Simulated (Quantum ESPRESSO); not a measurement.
# Tl (Thallium): phonons by level of theory, part 2 of 4

How much do the vibrations of Tl (Thallium) move from one level of theory to another?

Quantum ESPRESSO 7.5; DFT LDA, scalar-relativistic, plane waves, PseudoDojo norm-conserving pseudopotentials.

So far. Step 2 (A probe with smearing): No gap opens on this mesh, so smearing is kept; the start stands at -1.9 GPa. Step 4 (Ground state): The cell stands at -0.03 GPa, close enough for phonons.

**5. Zone-centre response**

At q = 0 one unit cell holds all displacements; symmetry groups them into irreducible representations that are solved one by one. With smeared occupations no response to a homogeneous field can be asked.

Input file ph.in:

```
phonons
&INPUTPH
  prefix       = 'x'
  outdir       = './tmp'
  fildyn       = 'g.dyn'
  tr2_ph       = 1.0d-18
  alpha_mix(1) = 0.4
  nmix_ph      = 8
/
0.000000000000 0.000000000000 0.000000000000
```

On the command line:

```console
OMP_NUM_THREADS=1 mpirun -n 4 ph.x -nk 4 -in ph.in > ph.out
```

The program printed:

```text
[banners, grids, parts of the stress and lines that vanish by symmetry left out]
[banner, memory and clock lines left out]
Program PHONON v.7.5

     ./tmp/x.save/

     IMPORTANT: XC functional enforced from input :
     Exchange-correlation= PW
                           (   1   4   0   0   0   0   0)
     Any further DFT definition will be discarded
     Please, verify this is what you really want

     G-vector sticks info

     Reading collected, re-writing distributed wavefunctions in ./tmp/

     Number and degeneracy of irreps per q-point
       N         xq(1)         xq(2)         xq(3)   N irreps
       1   0.000000000   0.000000000   0.000000000       4
        1   2   1   2

     Calculation of q =    0.0000000   0.0000000   0.0000000

     phonons

     bravais-lattice index     =            0
     lattice parameter (alat)  =       6.5262  a.u.
     unit-cell volume          =     367.9883 (a.u.)^3
     number of atoms/cell      =            2
     number of atomic types    =            1
     kinetic-energy cut-off    =      62.0000  Ry
     charge density cut-off    =     248.0000  Ry
     convergence threshold     =      1.0E-18
     beta                      =       0.4000
     number of iterations used =            8
     Exchange-correlation= PW
                           (   1   4   0   0   0   0   0)

     celldm(1)=    6.52620  celldm(2)=    0.00000  celldm(3)=    0.00000
     celldm(4)=    0.00000  celldm(5)=    0.00000  celldm(6)=    0.00000

     crystal axes: (cart. coord. in units of alat)
               a(1) = (  1.0000  0.0000  0.0000 )
               a(2) = ( -0.5000  0.8660  0.0000 )
               a(3) = (  0.0000  0.0000  1.5287 )

     reciprocal axes: (cart. coord. in units 2 pi/alat)
               b(1) = (  1.0000  0.5774 -0.0000 )
               b(2) = (  0.0000  1.1547  0.0000 )
               b(3) = (  0.0000 -0.0000  0.6542 )

     Atoms inside the unit cell:

     Cartesian axes

     site n.  atom      mass           positions (alat units)
        1  Tl    204.3800   tau(    1) = (   -0.00000    0.57735    0.38217  )
        2  Tl    204.3800   tau(    2) = (    0.50000    0.28868    1.14652  )

     Computing dynamical matrix for
                    q = (   0.0000000   0.0000000   0.0000000 )

     25 Sym.Ops. (with q -> -q+G )

     G cutoff =  267.5552  (  24147 G-vectors)     FFT grid: ( 36, 36, 54)

     number of k points=    95  Marzari-Vanderbilt smearing, width (Ry)=  0.0200
                       cart. coord. in units 2pi/alat
        k(    1) = (   0.0000000   0.0000000   0.0000000), wk =   0.0017361
        k(    2) = (   0.0000000   0.0000000   0.0817690), wk =   0.0034722
        k(    3) = (   0.0000000   0.0000000   0.1635380), wk =   0.0034722
        [... further k-points left out ...]

     PseudoPot. # 1 for Tl read from file:
     ./pseudo/Tl.upf
     Pseudo is Norm-conserving + core correction, Zval = 13.0
     Using radial grid of 1936 points,  6 beta functions with:
                l(1) =   0
                l(2) =   0
                l(3) =   1
                l(4) =   1
                l(5) =   2
                l(6) =   2

     Mode symmetry, D_6h(6/mmm) point group:

     Atomic displacements:
     There are    4 irreducible representations

     Representation     1      1 modes -  To be done

     Representation     2      2 modes -  To be done

     Representation     3      1 modes -  To be done

     Representation     4      2 modes -  To be done

     Alpha used in Ewald sum =   2.4000

     Representation #   1 mode #   1

     Self-consistent Calculation
      iter #   1   av.it.:   9.3
      thresh= 1.000E-02 alpha_mix =  0.400 |ddv_scf|^2 =  2.249E-04
      iter #   2   av.it.:  12.5
      thresh= 1.500E-03 alpha_mix =  0.400 |ddv_scf|^2 =  6.310E-05
      iter #   3   av.it.:  11.9
      thresh= 7.944E-04 alpha_mix =  0.400 |ddv_scf|^2 =  1.656E-08
      iter #   4   av.it.:  11.8
      thresh= 1.287E-05 alpha_mix =  0.400 |ddv_scf|^2 =  2.196E-09
      iter #   5   av.it.:  11.6
      thresh= 4.686E-06 alpha_mix =  0.400 |ddv_scf|^2 =  3.122E-10
      iter #   6   av.it.:  12.0
      thresh= 1.767E-06 alpha_mix =  0.400 |ddv_scf|^2 =  7.166E-13
      iter #   7   av.it.:  13.0
      thresh= 8.465E-08 alpha_mix =  0.400 |ddv_scf|^2 =  4.343E-14
      iter #   8   av.it.:  13.0
      thresh= 2.084E-08 alpha_mix =  0.400 |ddv_scf|^2 =  8.947E-16
      iter #   9   av.it.:  13.6
      thresh= 2.991E-09 alpha_mix =  0.400 |ddv_scf|^2 =  2.714E-18
      iter #  10   av.it.:  12.2
      thresh= 1.647E-10 alpha_mix =  0.400 |ddv_scf|^2 =  6.915E-19

     End of self-consistent calculation

     Convergence has been achieved

     Representation #   2 modes #   2   3

     Self-consistent Calculation
      iter #   1   av.it.:   9.1
      thresh= 1.000E-02 alpha_mix =  0.400 |ddv_scf|^2 =  3.077E-06
      iter #   2   av.it.:  14.7
      thresh= 1.754E-04 alpha_mix =  0.400 |ddv_scf|^2 =  1.574E-08
      iter #   3   av.it.:  13.7
      thresh= 1.255E-05 alpha_mix =  0.400 |ddv_scf|^2 =  3.715E-09
      iter #   4   av.it.:  14.4
      thresh= 6.095E-06 alpha_mix =  0.400 |ddv_scf|^2 =  1.825E-11
[...]
End of self-consistent calculation

     Convergence has been achieved

     Representation #   3 mode #   4

     Self-consistent Calculation
[...]
End of self-consistent calculation

     Convergence has been achieved

     Representation #   4 modes #   5   6

     Self-consistent Calculation
[...]
iter #   3   av.it.:  14.2
      thresh= 1.449E-05 alpha_mix =  0.400 |ddv_scf|^2 =  3.551E-09
      iter #   4   av.it.:  14.3
      thresh= 5.959E-06 alpha_mix =  0.400 |ddv_scf|^2 =  8.207E-12
      iter #   5   av.it.:  14.1
      thresh= 2.865E-07 alpha_mix =  0.400 |ddv_scf|^2 =  3.283E-13
      iter #   6   av.it.:  13.9
      thresh= 5.730E-08 alpha_mix =  0.400 |ddv_scf|^2 =  3.143E-14
      iter #   7   av.it.:  14.9
      thresh= 1.773E-08 alpha_mix =  0.400 |ddv_scf|^2 =  1.490E-16
      iter #   8   av.it.:  15.3
      thresh= 1.221E-09 alpha_mix =  0.400 |ddv_scf|^2 =  6.115E-18
      iter #   9   av.it.:  15.1
      thresh= 2.473E-10 alpha_mix =  0.400 |ddv_scf|^2 =  3.497E-19

     End of self-consistent calculation

     Convergence has been achieved

     Number of q in the star =    1
     List of q in the star:
          1   0.000000000   0.000000000   0.000000000

     Diagonalizing the dynamical matrix

     q = (    0.000000000   0.000000000   0.000000000 )

 **************************************************************************
     freq (    1) =      -0.021361 [THz] =      -0.712533 [cm-1]
     freq (    2) =      -0.003391 [THz] =      -0.113101 [cm-1]
     freq (    3) =      -0.003391 [THz] =      -0.113101 [cm-1]
     freq (    4) =       1.046733 [THz] =      34.915267 [cm-1]
     freq (    5) =       1.046733 [THz] =      34.915267 [cm-1]
     freq (    6) =       2.937889 [THz] =      97.997431 [cm-1]
 **************************************************************************

     Mode symmetry, D_6h(6/mmm) point group:

     freq (   1-   1) =         -0.7  [cm-1]   --> A_2u            I
     freq (   2-   3) =         -0.1  [cm-1]   --> E_1u            I
     freq (   4-   5) =         34.9  [cm-1]   --> E_2g            R
     freq (   6-   6) =         98.0  [cm-1]   --> B_1g
```

It took 6.9 min on 4 MPI ranks of Arm Neoverse V1, shared host.

This step gave:

| Item | Value |
| --- | --- |
| largest acoustic frequency at the zone centre before the sum rule | -0.71 cm⁻¹ |
| highest optical zone-centre mode (no LO-TO term) | 98 cm⁻¹ |
| lowest optical zone-centre mode | 34.92 cm⁻¹ |

The acoustic modes at Γ come out as far as 0.7 cm⁻¹ from zero, where they should vanish, a small numerical error.

**6. Zone-centre analysis**

A rigid shift of the crystal must cost nothing, but grids and finite bases break this; the acoustic sum rule is imposed before the matrix is diagonalised again.

Input file dynmat.in:

```
&INPUT
  fildyn = 'g.dyn'
  asr    = 'crystal'
  fileig = 'dynmat.eig'
/
```

On the command line:

```console
dynmat.x -in dynmat.in > dynmat.out
```

The program printed:

```text
[banner, memory and clock lines left out]
Program DYNMAT v.7.5

     Reading Dynamical Matrix from file g.dyn
     ...Force constants read
     ...epsilon and Z* not read (not found on file)
     Acoustic Sum Rule: || Z*(ASR) - Z*(orig)|| =    0.000000E+00
     Acoustic Sum Rule: ||dyn(ASR) - dyn(orig)||=    7.855094E-06
     A direction for q was not specified:TO-LO splitting will be absent

     Polarizability (A^3 units)
     multiply by 1.000000 for Clausius-Mossotti correction
         0.000000    0.000000    0.000000
         0.000000    0.000000    0.000000
         0.000000    0.000000    0.000000

     IR activities are in (D/A)^2/amu units

# mode   [cm-1]    [THz]      IR
    1     -0.00   -0.0000    0.0000
    2     -0.00   -0.0000    0.0000
    3      0.00    0.0000    0.0000
    4     34.92    1.0467    0.0000
    5     34.92    1.0467    0.0000
    6     98.00    2.9379    0.0000
```

Elapsed: 0.47 s, on 1 thread.

Unit eigenvectors of the mass-weighted matrix after the sum rule; no LO-TO term. Modes at Γ:

```csv
mode,frequency (cm⁻¹),symmetry
1,0.0,acoustic
2,0.0,acoustic
3,0.0,acoustic
4,34.9,E2g
5,34.9,E2g
6,98.0,B1g
```

Displacements in mode 4 (34.9 cm⁻¹), the largest set to 1:
```
Tl1  1.00  1.00  0.00
Tl2 -1.00 -1.00  0.00
```

Displacements in mode 6 (98.0 cm⁻¹), the largest set to 1:
```
Tl1  0.00  0.00  1.00
Tl2  0.00  0.00 -1.00
```

The rule moves no optical mode by more than 0.1 cm⁻¹.

**7. Relaxing the cell and atoms, PBE, PseudoDojo NC**

Each level has its own equilibrium cell, and frequencies belong to that cell.

The potential files change with the level, under the same file names as before.

This step: DFT PBE, scalar-relativistic, plane waves, PseudoDojo norm-conserving pseudopotentials (Quantum ESPRESSO 7.5).

Input file relax.in:

```
&CONTROL
  calculation   = 'vc-relax'
  prefix        = 'x'
  outdir        = './tmp'
  pseudo_dir    = './pseudo'
  tprnfor       = .true.
  tstress       = .true.
  forc_conv_thr = 2.0d-05
  etot_conv_thr = 1.0d-07
  nstep         = 40
/
&SYSTEM
  ibrav       = 0
  nat         = 2
  ntyp        = 1
  ecutwfc     = 72
  occupations = 'smearing'
  smearing    = 'mv'
  degauss     = 0.02
/
&ELECTRONS
  conv_thr         = 1.0d-11
  mixing_beta      = 0.7
  electron_maxstep = 100
/
&IONS
/
&CELL
  press_conv_thr = 0.2
/
ATOMIC_SPECIES
 Tl    204.3800  Tl.upf
CELL_PARAMETERS angstrom
     3.453518937    0.000000000    0.000000000
    -1.726759468    2.990835132    0.000000000
     0.000000000    0.000000000    5.279381847
ATOMIC_POSITIONS crystal
 Tl     0.333333333   0.666666667   0.250000000
 Tl     0.666666667   0.333333333   0.750000000
K_POINTS automatic
 12 12 8 0 0 0
```

On the command line:

```console
OMP_NUM_THREADS=1 mpirun -n 4 pw.x -nk 4 -in relax.in > relax.out
```

The program printed:

```text
[banners, grids, parts of the stress and lines that vanish by symmetry left out]
[banner, memory and clock lines left out]
Program PWSCF v.7.5

[...]
kinetic-energy cutoff     =      72.0000  Ry
     charge density cutoff     =     288.0000  Ry
     scf convergence threshold =      1.0E-11
[...]
energy convergence thresh.=      1.0E-07
     force convergence thresh. =      2.0E-05
     press convergence thresh. =      2.0E-01
     Exchange-correlation= PBE
                           (   1   4   3   4   0   0   0)
[...]
24 Sym. Ops., with inversion, found (12 have fractional translation)
[...]
number of k points=    95  Marzari-Vanderbilt smearing, width (Ry)=  0.0200
[...]
End of self-consistent calculation
[...]
the Fermi energy is    11.5399 ev
!    total energy              =    -243.21968263 Ry
[...]
number of k points=    95  Marzari-Vanderbilt smearing, width (Ry)=  0.0200
[...]
c_bands:  1 eigenvalues not converged
     c_bands:  1 eigenvalues not converged
     c_bands:  1 eigenvalues not converged
     c_bands:  1 eigenvalues not converged
     c_bands:  1 eigenvalues not converged
     c_bands:  1 eigenvalues not converged
     c_bands:  1 eigenvalues not converged
[...]
End of self-consistent calculation
[...]
the Fermi energy is     9.5310 ev
!    total energy              =    -243.22848839 Ry
[...]
convergence has been achieved in  10 iterations
[...]
atom    1 type  1   force =     0.00000000    0.00000000    0.00000000
     atom    2 type  1   force =    -0.00000000   -0.00000000   -0.00000000
     Total force =     0.000000     Total SCF correction =     0.000000
[...]
total   stress  (Ry/bohr**3)                   (kbar)     P=        0.05
[...]
XML data file, charge density, pseudopotentials, collected wavefunctions
```

The job ended after 5 min (4 MPI ranks; 20 min of CPU time).

The steps of the relaxation:

```csv
step,energy less that of the first step (eV),largest force (eV/Å),volume (Å³)
1,0.0000,0.0000,54.53
2,-0.0456,0.0000,56.07
3,-0.0820,0.0000,57.80
4,-0.1128,0.0000,60.49
5,-0.1194,0.0000,62.29
6,-0.1195,0.0000,62.62
7,-0.1195,0.0000,62.65
8,-0.1195,0.0000,62.67
9,-0.1196,0.0000,62.70
10,-0.1196,0.0000,62.72
11,-0.1196,0.0000,62.74
12,-0.1196,0.0000,62.75
13,-0.1196,0.0000,62.74
14,-0.1196,0.0000,62.72
15,-0.1196,0.0000,62.69
16,-0.1196,0.0000,62.69
17,-0.1198,0.0000,62.69
```

```csv
"conventional cell, symmetrised",before,after,change
a (Å),3.454,3.623,+4.9 %
b (Å),3.454,3.623,+4.9 %
c (Å),5.279,5.515,+4.5 %
volume (Å³/atom),27.27,31.34,+15.0 %
```

The relaxed structure:

```cif
data_structure
_symmetry_space_group_name_H-M 'P 1'
_symmetry_Int_Tables_number 1
_cell_length_a 3.6228
_cell_length_b 3.6228
_cell_length_c 5.5152
_cell_angle_alpha 90.000
_cell_angle_beta 90.000
_cell_angle_gamma 120.000
_cell_volume 62.69
loop_
_atom_site_label
_atom_site_type_symbol
_atom_site_fract_x
_atom_site_fract_y
_atom_site_fract_z
_atom_site_occupancy
Tl1 Tl 0.33333 0.66667 0.25000 1
Tl2 Tl 0.66667 0.33333 0.75000 1
```

Read from the output:

```yaml
volume_per_atom: 31.34 Å³
pressure: 0.005 GPa
```

The volume changes by +15.0 % from the cell with which this run began.

**8. Ground state, PBE, PseudoDojo NC**

Input file scf.in:

```
&CONTROL
  calculation = 'scf'
  prefix      = 'x'
  outdir      = './tmp'
  pseudo_dir  = './pseudo'
  tprnfor     = .true.
  tstress     = .true.
/
&SYSTEM
  ibrav       = 0
  nat         = 2
  ntyp        = 1
  ecutwfc     = 60.0
  occupations = 'smearing'
  smearing    = 'mv'
  degauss     = 0.02
/
&ELECTRONS
  conv_thr         = 1.0d-12
  mixing_beta      = 0.7
  electron_maxstep = 100
/
ATOMIC_SPECIES
 Tl    204.3800  Tl.upf
CELL_PARAMETERS angstrom
     3.622757233    0.000000000    0.000000000
    -1.811378616    3.137399796    0.000000000
     0.000000000    0.000000000    5.515171625
ATOMIC_POSITIONS crystal
 Tl     0.333333333   0.666666667   0.250000000
 Tl     0.666666667   0.333333333   0.750000000
K_POINTS automatic
 12 12 8 0 0 0
```

On the command line:

```console
OMP_NUM_THREADS=1 mpirun -n 4 pw.x -nk 4 -in scf.in > scf.out
```

The program printed:

```text
[banners, grids, parts of the stress and lines that vanish by symmetry left out]
[banner, memory and clock lines left out]
Program PWSCF v.7.5

[...]
kinetic-energy cutoff     =      60.0000  Ry
     charge density cutoff     =     240.0000  Ry
     scf convergence threshold =      1.0E-12
[...]
Exchange-correlation= PBE
                           (   1   4   3   4   0   0   0)
[...]
24 Sym. Ops., with inversion, found (12 have fractional translation)
[...]
number of k points=    95  Marzari-Vanderbilt smearing, width (Ry)=  0.0200
[...]
c_bands:  1 eigenvalues not converged
[...]
End of self-consistent calculation
[...]
the Fermi energy is     9.5310 ev
!    total energy              =    -243.22843387 Ry
[...]
convergence has been achieved in   9 iterations
[...]
atom    1 type  1   force =     0.00000000    0.00000000    0.00000000
     atom    2 type  1   force =     0.00000000    0.00000000    0.00000000
     Total force =     0.000000     Total SCF correction =     0.000000
[...]
total   stress  (Ry/bohr**3)                   (kbar)     P=       -0.09
[...]
XML data file, charge density, pseudopotentials, collected wavefunctions
```

Run time: 26 s. Hardware: 4 MPI ranks; 1.7 min of CPU time.

Numbers from this step:

| Quantity | Value |
| --- | --- |
| pressure | -0.009 GPa |

**9. Zone-centre response, PBE, PseudoDojo NC**

It starts from a fresh copy of the ground state of step 8.

ph.in is that of step 5.

On the command line:

```console
OMP_NUM_THREADS=1 mpirun -n 4 ph.x -nk 4 -in ph.in > ph.out
```

The program printed:

```text
[banners, grids, parts of the stress and lines that vanish by symmetry left out]
[banner, memory and clock lines left out]
Program PHONON v.7.5

[...]
Exchange-correlation= PBE
                           (   1   4   3   4   0   0   0)
[...]
kinetic-energy cut-off    =      60.0000  Ry
     charge density cut-off    =     240.0000  Ry
     convergence threshold     =      1.0E-18
[...]
Exchange-correlation= PBE
                           (   1   4   3   4   0   0   0)
[...]
q = (   0.0000000   0.0000000   0.0000000 )
     25 Sym.Ops. (with q -> -q+G )
     G cutoff =  284.9231  (  26499 G-vectors)     FFT grid: ( 36, 36, 54)
     number of k points=    95  Marzari-Vanderbilt smearing, width (Ry)=  0.0200
[...]
Mode symmetry, D_6h(6/mmm) point group:
[...]
Representation #   1 mode #   1
[...]
End of self-consistent calculation
     Convergence has been achieved
     Representation #   2 modes #   2   3
[...]
End of self-consistent calculation
     Convergence has been achieved
     Representation #   3 mode #   4
[...]
End of self-consistent calculation
     Convergence has been achieved
     Representation #   4 modes #   5   6
[...]
End of self-consistent calculation
     Convergence has been achieved
[...]
q = (    0.000000000   0.000000000   0.000000000 )
[...]
freq (    1) =       0.023448 [THz] =       0.782141 [cm-1]
     freq (    2) =       0.023448 [THz] =       0.782141 [cm-1]
     freq (    3) =       0.023974 [THz] =       0.799690 [cm-1]
     freq (    4) =       0.913903 [THz] =      30.484507 [cm-1]
     freq (    5) =       0.913903 [THz] =      30.484507 [cm-1]
     freq (    6) =       2.504961 [THz] =      83.556515 [cm-1]
[...]
Mode symmetry, D_6h(6/mmm) point group:
     freq (   1-   1) =          0.8  [cm-1]   --> A_2u            I
     freq (   2-   3) =          0.8  [cm-1]   --> E_1u            I
     freq (   4-   5) =         30.5  [cm-1]   --> E_2g            R
     freq (   6-   6) =         83.6  [cm-1]   --> B_1g
```

Elapsed: 7.6 min, on 4 MPI ranks.

This step gave:

```yaml
largest_acoustic_frequency_at_the_zone_centre_before_the_sum_rule: 0.8 cm⁻¹
highest_optical_zone_centre_mode_no_lo_to_term: 83.56 cm⁻¹
lowest_optical_zone_centre_mode: 30.48 cm⁻¹
```

The acoustic modes at Γ come out as far as 0.8 cm⁻¹ from zero, where they should vanish, a small numerical error.

**10. Modes with the sum rule, PBE, PseudoDojo NC**

dynmat.in is that of step 6.

On the command line:

```console
dynmat.x -in dynmat.in > dynmat.out
```

The program printed:

```text
[banner, memory and clock lines left out]
Program DYNMAT v.7.5

     Reading Dynamical Matrix from file g.dyn
     ...Force constants read
     ...epsilon and Z* not read (not found on file)
     Acoustic Sum Rule: || Z*(ASR) - Z*(orig)|| =    0.000000E+00
     Acoustic Sum Rule: ||dyn(ASR) - dyn(orig)||=    1.663717E-05
     A direction for q was not specified:TO-LO splitting will be absent

     Polarizability (A^3 units)
     multiply by 1.000000 for Clausius-Mossotti correction
         0.000000    0.000000    0.000000
         0.000000    0.000000    0.000000
         0.000000    0.000000    0.000000

     IR activities are in (D/A)^2/amu units

# mode   [cm-1]    [THz]      IR
    1     -0.00   -0.0000    0.0000
    2      0.00    0.0000    0.0000
    3      0.00    0.0000    0.0000
    4     30.48    0.9139    0.0000
    5     30.48    0.9139    0.0000
    6     83.56    2.5050    0.0000
```

Wall time 0.47 s (1 thread).

Unit eigenvectors of the mass-weighted matrix after the sum rule; no LO-TO term. Modes at Γ:

```csv
mode,frequency (cm⁻¹),symmetry
1,0.0,acoustic
2,0.0,acoustic
3,0.0,acoustic
4,30.5,E2g
5,30.5,E2g
6,83.6,B1g
```

With PBE and PseudoDojo NC the highest optical mode lies at 84 cm⁻¹, -14.7 % from the first level, in a cell 15.0 % larger.

[end of part 2 of 4]

[Host names and launcher messages were left out of these logs when they were recorded.]

[Logs are printed without paths, hosts, clocks, repeated set-up lines and the standing remarks that a program may print on its own settings, such as how far it seeks lower states.]

[Hosts, paths, dates, database ids (printed as entryN), source tags and the programs' standing remarks are cut or masked in the printed files.]
